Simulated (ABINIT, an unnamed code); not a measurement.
# ZnGa2S4 (P-42m): G0W0 on several meshes in ABINIT

Wanted: mesh dependence and cost of G0W0 for ZnGa2S4 (P-42m).

Method: LDA and many-body steps on it, plane waves, in ABINIT 10.8.3.

## Step 1: Set-up

Symmetry: P-42m, No. 111, tetragonal system. The conventional cell has a = 5.195 Å, b = 5.195 Å, c = 5.369 Å, α = 90.00°, β = 90.00°, γ = 90.00°. Nearest to Zn lie 4 S at 2.33 Å. Nearest to Ga lie 4 S at 2.29 Å. Nearest to S lie 2 Ga at 2.29 Å and 1 Zn at 2.33 Å. Farther neighbours and most contacts between anions are not listed.

As a file:

```cif
data_structure
_symmetry_space_group_name_H-M 'P 1'
_symmetry_Int_Tables_number 1
_cell_length_a 5.1945
_cell_length_b 5.1945
_cell_length_c 5.3687
_cell_angle_alpha 90.000
_cell_angle_beta 90.000
_cell_angle_gamma 90.000
_cell_volume 144.86
loop_
_atom_site_label
_atom_site_type_symbol
_atom_site_fract_x
_atom_site_fract_y
_atom_site_fract_z
_atom_site_occupancy
Zn1 Zn 0.00000 0.00000 0.00000 1
Ga2 Ga 0.00000 0.50000 0.50000 1
Ga3 Ga 0.50000 0.00000 0.50000 1
S4 S 0.73767 0.73767 0.24476 1
S5 S 0.26233 0.26233 0.24476 1
S6 S 0.26233 0.73767 0.75524 1
S7 S 0.73767 0.26233 0.75524 1
```

The cell and positions are those that the Materials Project relaxed with its own functionals (PBE, PBE+U or r2SCAN), kept fixed.

## Step 2: Empty states on the mesh, 2×2×2 mesh, 407 bands

This step: ABINIT 10.8.3; DFT, LDA, plane waves, norm-conserving pseudopotentials.

The sums over transitions need many empty states on a uniform mesh; this step solves for them.

File run.abi:

```
acell 3*1.0 Angstrom
rprim 
  5.194523920000 0.000000000000 0.000000000000
  0.000000000000 5.194523920000 0.000000000000
  0.000000000000 0.000000000000 5.368694140000
ntypat 3
znucl 30 31 16
natom 7
typat 1 2 2 3 3 3 3
xred 
  0.000000000000 0.000000000000 0.000000000000
  0.000000000000 0.500000000000 0.500000000000
  0.500000000000 0.000000000000 0.500000000000
  0.737674620000 0.737674620000 0.244756070000
  0.262325380000 0.262325380000 0.244756070000
  0.262325380000 0.737674620000 0.755243930000
  0.737674620000 0.262325380000 0.755243930000
pp_dirpath "pseudos"
pseudos "Zn.upf, Ga.upf, S.upf"
ecut 45
ngkpt 2 2 2
nshiftk 1
shiftk 0 0 0
kptopt 1
chksymbreak 0
iscf -2
irdden 1
istwfk *1
nband 407
nbdbuf 36
tolwfr 1e-09
nstep 60
prtvol 0
indata_prefix "in"
outdata_prefix "out"
tmpdata_prefix "tmp"
```

Launch:

```sh
OMP_NUM_THREADS=1 mpirun -n 4 abinit run.abi > log
```

Numbers of over 12 decimals in the logs are rounded to 6 here.

Output:

```text
.Version 10.8.3 of ABINIT. v10.8.2 released Aug 2026.

 Symmetries : space group P-4 2 m (#111); Bravais tP (primitive tetrag.)
[... echo of the input left out ...]
== DATASET  1 ==================================================================
-   mpi_nproc: 4, omp_nthreads: 1 (-1 if OMP is not activated)

--- !DatasetInfo
iteration_state: {dtset: 1, }
dimensions: {natom: 7, nkpt: 6, mband: 407, nsppol: 1, nspinor: 1, nspden: 1, mpw: 14128, }
cutoff_energies: {ecut:  45.0, pawecutdg:  -1.0, }
[...]
3.57518    3.59624    3.60123    3.64124    3.64681    3.64682    3.64862    3.65527
   3.65528    3.66480    3.67449    3.67457    3.68940    3.68963    3.70035    3.70204
   3.70229    3.70626    3.70688    3.71120    3.73589    3.74326    3.74815
 prteigrs : prtvol=0 or 1, do not print more k-points.

== END DATASET(S) ==============================================================
================================================================================

 -outvars: echo values of variables after computation  --------
            nband         407
             nkpt           6
          spgroup         111
 [... the other variables as echoed above ...]

 Calculation completed.
```

Run time: 11 min. Hardware: 4 MPI ranks of Arm Neoverse V2, shared host; peak memory 1 GiB; 42 min of CPU time.

This step gave:

```yaml
gap: 1.823 eV
k_of_the_valence_top: 0, 0, 0
k_of_the_conduction_bottom: 0, 0, 0
least_direct_gap: 1.823 eV
k_points_computed: 6
lowest_point_of_the_top_converged_band_above_the_valence_top: 90.9356 eV
```

On this mesh the gap is 1.823 eV.

The density comes from a self-consistent run that is not shown.

## Step 3: Screening, 2×2×2 mesh, 177 bands, screening to 141.5 eV

The RPA dielectric matrix is built and inverted for each q.

This step: RPA screening on LDA, plane waves, norm-conserving pseudopotentials.

run.abi, as its differences from that of step 2:

```diff
@@ -25,10 +25,11 @@
 chksymbreak 0
-iscf -2
-irdden 1
 istwfk *1
-nband 407
-nbdbuf 36
-tolwfr 1e-09
-nstep 60
-prtvol 0
+occopt 1
+irdwfk 1
+optdriver 3
+nband 177
+ecuteps 5.2
+inclvkb 2
+awtr 1
+symchi 1
 indata_prefix "in"
```

Output:

```text
.Version 10.8.3 of ABINIT. v10.8.2 released Aug 2026.

 Symmetries : space group P-4 2 m (#111); Bravais tP (primitive tetrag.)
[... echo of the input left out ...]
== DATASET  1 ==================================================================
-   mpi_nproc: 4, omp_nthreads: 1 (-1 if OMP is not activated)

--- !DatasetInfo
iteration_state: {dtset: 1, }
dimensions: {natom: 7, nkpt: 6, mband: 177, nsppol: 1, nspinor: 1, nspden: 1, mpw: 14128, }
cutoff_energies: {ecut:  45.0, pawecutdg:  -1.0, }
electrons: {nelect:   8.60000000E+01, charge:   0.00000000E+00, occopt:   1.00000000E+00, tsmear:   1.00000000E-02, }

 SCREENING: Calculation of the susceptibility and dielectric matrices

 Based on a program developped by R.W. Godby, V. Olevano, G. Onida, and L. Reining.
 Incorporated in ABINIT by V. Olevano, G.-M. Rignanese, and M. Torrent.
.Using double precision arithmetic ; gwpc =  8

[... cell and pseudopotentials left out ...]
--------------------------------------------------------------------------------

 ==== K-mesh for the wavefunctions ====
 Number of points in the irreducible wedge :     6
[... list of points left out ...]
 Together with  8 symmetry operations and time-reversal symmetry
 yields     8 points in the full Brillouin Zone.

 ==== Q-mesh for the screening function ====
 Number of points in the irreducible wedge :     6
[... list of points left out ...]
 Together with  8 symmetry operations and time-reversal symmetry
 yields     8 points in the full Brillouin Zone.

 setmesh: FFT mesh size selected  =    40x   40x   45
          total number of points  =        72000

 vcoul_init : cutoff-mode = AUXILIARY_FUNCTION
 q-points for optical limit:   1
     1)      0.000010    0.000020    0.000030

- screening: taking advantage of time-reversal symmetry
- Maximum band index for partially occupied states nbvw = 43
- Remaining bands to be divided among processors   nbcw = 134
- Number of bands treated by each node ~33

 Number of electrons calculated from density =   86.0000; Expected =   86.0000
 average of density, n =  0.087971
 r_s =    1.3948
 omega_plasma =   28.6106 [eV]

 calculating chi0 at frequencies [eV] :
  1    0.000000E+00    0.000000E+00
  2    0.000000E+00    2.861057E+01

--------------------------------------------------------------------------------
  q-point number  1        q = ( 0.000000, 0.000000, 0.000000) [r.l.u.]
--------------------------------------------------------------------------------
[... chi0 elements left out ...]
 For q-point:  0.000010 0.000020 0.000030
  dielectric constant =   9.4497
  dielectric constant without local fields =  10.7560

  Average fulfillment of the sum rule on Im[epsilon] for q-point    1 :     35.73  [%]
[... wings left out ...]
  q-point number  2        q = ( 0.500000, 0.000000, 0.000000) [r.l.u.]
--------------------------------------------------------------------------------
[... chi0 elements left out ...]
  Average fulfillment of the sum rule on Im[epsilon] for q-point    2 :     38.55  [%]

 [... 4 further q-points ...]
```

Elapsed: 2.9 min, on 4 MPI ranks; peak memory 3.1 GiB; 12 min of CPU time.

This step gave:

```yaml
eps_infinity_with_local_fields_on_this_mesh_along_the_program_s_q_direction: 9.450
the_same_without_local_fields: 10.76
plasma_frequency: 28.61 eV
plane_waves_in_the_screening_matrix: 539
```

Local fields lower ε∞ by 12 %. On a Γ-centred mesh this coarse the value itself is usually too large, while a short band sum pulls it down.

## Step 4: 2×2×2

The self-energy is evaluated for the states that the input lists, and the levels follow from it, in one-shot runs by the linearised quasiparticle equation.

This step: G0W0 on LDA, plane waves, norm-conserving pseudopotentials.

run.abi, as its differences from that of step 3:

```diff
@@ -28,8 +28,15 @@
 irdwfk 1
-optdriver 3
+optdriver 4
 nband 177
+gwcalctyp 0
+ecutsigx 45
+symsigma 1
+nkptgw 1
+kptgw 
+  0.0000000000 0.0000000000 0.0000000000
+bdgw 
+  42 45
 ecuteps 5.2
-inclvkb 2
-awtr 1
-symchi 1
+irdscr 1
+ppmodel 1
 indata_prefix "in"
```

Output:

```text
.Version 10.8.3 of ABINIT. v10.8.2 released Aug 2026.

 Symmetries : space group P-4 2 m (#111); Bravais tP (primitive tetrag.)
[... echo of the input left out ...]
== DATASET  1 ==================================================================
-   mpi_nproc: 4, omp_nthreads: 1 (-1 if OMP is not activated)

--- !DatasetInfo
iteration_state: {dtset: 1, }
dimensions: {natom: 7, nkpt: 6, mband: 177, nsppol: 1, nspinor: 1, nspden: 1, mpw: 14128, }
cutoff_energies: {ecut:  45.0, pawecutdg:  -1.0, }
electrons: {nelect:   8.60000000E+01, charge:   0.00000000E+00, occopt:   1.00000000E+00, tsmear:   1.00000000E-02, }

 SIGMA: Calculation of the GW corrections

 Based on a program developped by R.W. Godby, V. Olevano, G. Onida, and L. Reining.
 Incorporated in ABINIT by V. Olevano, G.-M. Rignanese, and M. Torrent.
.Using double precision arithmetic ; gwpc =  8

[... cell and pseudopotentials left out ...]
--------------------------------------------------------------------------------

 ==== K-mesh for the wavefunctions ====
 Number of points in the irreducible wedge :     6
[... list of points left out ...]
 Together with  8 symmetry operations and time-reversal symmetry
 yields     8 points in the full Brillouin Zone.

 ==== Q-mesh for screening function ====
 Number of points in the irreducible wedge :     6
[... list of points left out ...]
 Together with  8 symmetry operations and time-reversal symmetry
 yields     8 points in the full Brillouin Zone.

 vcoul_init : cutoff-mode = AUXILIARY_FUNCTION
 q-points for optical limit:   1
     1)      0.000010    0.000020    0.000030
 setmesh: FFT mesh size selected  =    60x   60x   64
          total number of points  =       230400

 Number of electrons calculated from density =   86.0000; Expected =   86.0000
 average of density, n =  0.087971
 r_s =    1.3948
 omega_plasma =   28.6106 [eV]

 === KS Band Gaps ===
  >>>> For spin  1
   Minimum direct gap =   1.8234 [eV], located at k-point      :   0.0000  0.0000  0.0000
   Fundamental gap    =   1.8234 [eV], Top of valence bands at :   0.0000  0.0000  0.0000
                                       Bottom of conduction at :   0.0000  0.0000  0.0000
 SIGMA fundamental parameters:
 PLASMON POLE MODEL  1
 number of plane-waves for SigmaX                14063
 number of plane-waves for SigmaC and W            539
 number of plane-waves for wavefunctions         14063
 number of bands                                   177
 number of independent spin polarizations            1
 number of spinorial components                      1
 number of k-points in IBZ                           6
 number of q-points in IBZ                           6
 number of symmetry operations                       8
 number of k-points in BZ                            8
 number of q-points in BZ                            8
 number of frequencies for dSigma/dE                 9
 frequency step for dSigma/dE [eV]                0.25
 number of omega for Sigma on real axis              0
 max omega for Sigma on real axis  [eV]           0.00
 zcut for avoiding poles [eV]                     0.10

 EPSILON^-1 parameters (SCR file):
 dimension of the eps^-1 matrix on file            539
 dimension of the eps^-1 matrix used               539
 number of plane-waves for wavefunctions         14063
 number of bands                                   177
 number of q-points in IBZ                           6
 number of frequencies                               2
 number of real frequencies                          1
 number of imag frequencies                          1

 matrix elements of self-energy operator (all in [eV])

 Perturbative Calculation

--- !SelfEnergy_ee
iteration_state: {dtset: 1, }
kpoint     : [   0.000,    0.000,    0.000, ]
spin       : 1
KS_gap     :    1.823
QP_gap     :    3.245
Delta_QP_KS:    1.422
data: !SigmaeeData |
     Band     E0 <VxcDFT>   SigX SigC(E0)      Z dSigC/dE  Sig(E)    E-E0       E
       42   3.400 -14.285 -17.205   2.333   0.780  -0.281 -14.743  -0.458   2.942
       43   3.400 -14.285 -17.205   2.333   0.780  -0.281 -14.743  -0.458   2.942
       44   5.223 -12.766  -8.089  -3.475   0.802  -0.246 -11.802   0.964   6.187
       45   6.071 -12.598  -8.014  -3.366   0.807  -0.240 -11.616   0.982   7.053

== END DATASET(S) ==============================================================
================================================================================

 -outvars: echo values of variables after computation  --------
           etotal      0.0000000000E+00
            nband         177
             nkpt           6
          spgroup         111
 [... the other variables as echoed above ...]

 Calculation completed.
```

Run time: 17 s. Hardware: 4 MPI ranks; peak memory 2.1 GiB; 66 s of CPU time.

Numbers from this step:

- G0W0 gap on the points computed: 3.245 eV
- starting gap on the mesh: 1.823 eV
- k of the valence top: 0, 0, 0
- k of the conduction bottom: 0, 0, 0
- Z at the valence top: 0.78
- Z at the conduction bottom: 0.802
- least direct G0W0 gap on the computed points: 3.245 eV

The gap on the mesh goes from 1.82 eV to 3.25 eV, a correction of +1.42 eV.

## Step 5: Empty states on the mesh, 4×4×4 mesh, 193 bands

This step: DFT, LDA, plane waves, norm-conserving pseudopotentials.

run.abi, as its differences from that of step 4:

```diff
@@ -20,3 +20,3 @@
 ecut 45
-ngkpt 2 2 2
+ngkpt 4 4 4
 nshiftk 1
@@ -25,18 +25,10 @@
 chksymbreak 0
+iscf -2
+irdden 1
 istwfk *1
-occopt 1
-irdwfk 1
-optdriver 4
-nband 177
-gwcalctyp 0
-ecutsigx 45
-symsigma 1
-nkptgw 1
-kptgw 
-  0.0000000000 0.0000000000 0.0000000000
-bdgw 
-  42 45
-ecuteps 5.2
-irdscr 1
-ppmodel 1
+nband 193
+nbdbuf 16
+tolwfr 1e-09
+nstep 60
+prtvol 0
 indata_prefix "in"
```

Output:

```text
.Version 10.8.3 of ABINIT. v10.8.2 released Aug 2026.

 Symmetries : space group P-4 2 m (#111); Bravais tP (primitive tetrag.)
[... echo of the input left out ...]
== DATASET  1 ==================================================================
-   mpi_nproc: 4, omp_nthreads: 1 (-1 if OMP is not activated)

--- !DatasetInfo
iteration_state: {dtset: 1, }
dimensions: {natom: 7, nkpt: 18, mband: 193, nsppol: 1, nspinor: 1, nspden: 1, mpw: 14128, }
cutoff_energies: {ecut:  45.0, pawecutdg:  -1.0, }
[...]
1.89379    1.89676    1.90484    1.90484    1.91849    1.91868    1.92081    1.93081
   1.93293    1.93293    1.94584    1.94584    1.97130    1.97133    2.00107    2.00163
   2.01431
 prteigrs : prtvol=0 or 1, do not print more k-points.

== END DATASET(S) ==============================================================
================================================================================

 -outvars: echo values of variables after computation  --------
            nband         193
             nkpt          18
          spgroup         111
 [... the other variables as echoed above ...]

 Calculation completed.
```

It took 7.9 min on 4 MPI ranks; peak memory 1.1 GiB.

Numbers from this step:

- gap: 1.823 eV
- k of the valence top: 0, 0, 0
- k of the conduction bottom: 0, 0, 0
- least direct gap: 1.823 eV
- k points computed: 18
- lowest point of the top converged band, above the valence top: 47.00 eV

On this mesh the gap is 1.823 eV.

## Step 6: Screening, 4×4×4 mesh, 177 bands, screening to 141.5 eV

This step: RPA screening on LDA, plane waves, norm-conserving pseudopotentials.

run.abi, as its differences from that of step 5:

```diff
@@ -25,10 +25,11 @@
 chksymbreak 0
-iscf -2
-irdden 1
 istwfk *1
-nband 193
-nbdbuf 16
-tolwfr 1e-09
-nstep 60
-prtvol 0
+occopt 1
+irdwfk 1
+optdriver 3
+nband 177
+ecuteps 5.2
+inclvkb 2
+awtr 1
+symchi 1
 indata_prefix "in"
```

Output:

```text
.Version 10.8.3 of ABINIT. v10.8.2 released Aug 2026.

 Symmetries : space group P-4 2 m (#111); Bravais tP (primitive tetrag.)
[... echo of the input left out ...]
== DATASET  1 ==================================================================
-   mpi_nproc: 4, omp_nthreads: 1 (-1 if OMP is not activated)

--- !DatasetInfo
iteration_state: {dtset: 1, }
dimensions: {natom: 7, nkpt: 18, mband: 177, nsppol: 1, nspinor: 1, nspden: 1, mpw: 14128, }
cutoff_energies: {ecut:  45.0, pawecutdg:  -1.0, }
electrons: {nelect:   8.60000000E+01, charge:   0.00000000E+00, occopt:   1.00000000E+00, tsmear:   1.00000000E-02, }

 SCREENING: Calculation of the susceptibility and dielectric matrices

 Based on a program developped by R.W. Godby, V. Olevano, G. Onida, and L. Reining.
 Incorporated in ABINIT by V. Olevano, G.-M. Rignanese, and M. Torrent.
.Using double precision arithmetic ; gwpc =  8

[... cell and pseudopotentials left out ...]
--------------------------------------------------------------------------------

 ==== K-mesh for the wavefunctions ====
 Number of points in the irreducible wedge :    18
[... list of points left out ...]
 Together with  8 symmetry operations and time-reversal symmetry
 yields    64 points in the full Brillouin Zone.

 ==== Q-mesh for the screening function ====
 Number of points in the irreducible wedge :    18
[... list of points left out ...]
 Together with  8 symmetry operations and time-reversal symmetry
 yields    64 points in the full Brillouin Zone.

 setmesh: FFT mesh size selected  =    40x   40x   45
          total number of points  =        72000

 vcoul_init : cutoff-mode = AUXILIARY_FUNCTION
 q-points for optical limit:   1
     1)      0.000010    0.000020    0.000030

- screening: taking advantage of time-reversal symmetry
- Maximum band index for partially occupied states nbvw = 43
- Remaining bands to be divided among processors   nbcw = 134
- Number of bands treated by each node ~33

 Number of electrons calculated from density =   86.0000; Expected =   86.0000
 average of density, n =  0.087971
 r_s =    1.3948
 omega_plasma =   28.6106 [eV]

 calculating chi0 at frequencies [eV] :
  1    0.000000E+00    0.000000E+00
  2    0.000000E+00    2.861057E+01

--------------------------------------------------------------------------------
  q-point number  1        q = ( 0.000000, 0.000000, 0.000000) [r.l.u.]
--------------------------------------------------------------------------------
[... chi0 elements left out ...]
 For q-point:  0.000010 0.000020 0.000030
  dielectric constant =   6.2242
  dielectric constant without local fields =   7.2881

  Average fulfillment of the sum rule on Im[epsilon] for q-point    1 :     35.74  [%]
[... wings left out ...]
  q-point number  2        q = ( 0.250000, 0.000000, 0.000000) [r.l.u.]
--------------------------------------------------------------------------------
[... chi0 elements left out ...]
  Average fulfillment of the sum rule on Im[epsilon] for q-point    2 :     40.74  [%]

 [... 16 further q-points ...]
```

Elapsed: 27 min, on 4 MPI ranks; peak memory 8 GiB.

Numbers from this step:

```yaml
eps_infinity_with_local_fields_on_this_mesh_along_the_program_s_q_direction: 6.224
the_same_without_local_fields: 7.288
plasma_frequency: 28.61 eV
plane_waves_in_the_screening_matrix: 539
```

(Part 1 of 2 ends here.)

[Paths, hosts, dates, memory and timing lines, banners, echoed tables and standing remarks are left out of the program output.]

[Logs are printed without paths, hosts, clocks, repeated set-up lines and the standing remarks that a program may print on its own settings, such as how far it seeks lower states.]

[Runs of the session that timed out or met a known fault of the program may be left out.]

[Hosts, paths, dates, database ids (printed as entryN), source tags and the programs' standing remarks are cut or masked in the printed files.]

[G0W0 gaps are taken among the corrected bands and points alone; a level outside them can change the order at an edge.]

[Where the unnamed code stands beside ABINIT at settings called matched, ABINIT's density can come from a denser mesh and the files from another edition; pairs whose starting gaps differed by over 0.03 eV were left out, so agreement reads better than it is.]
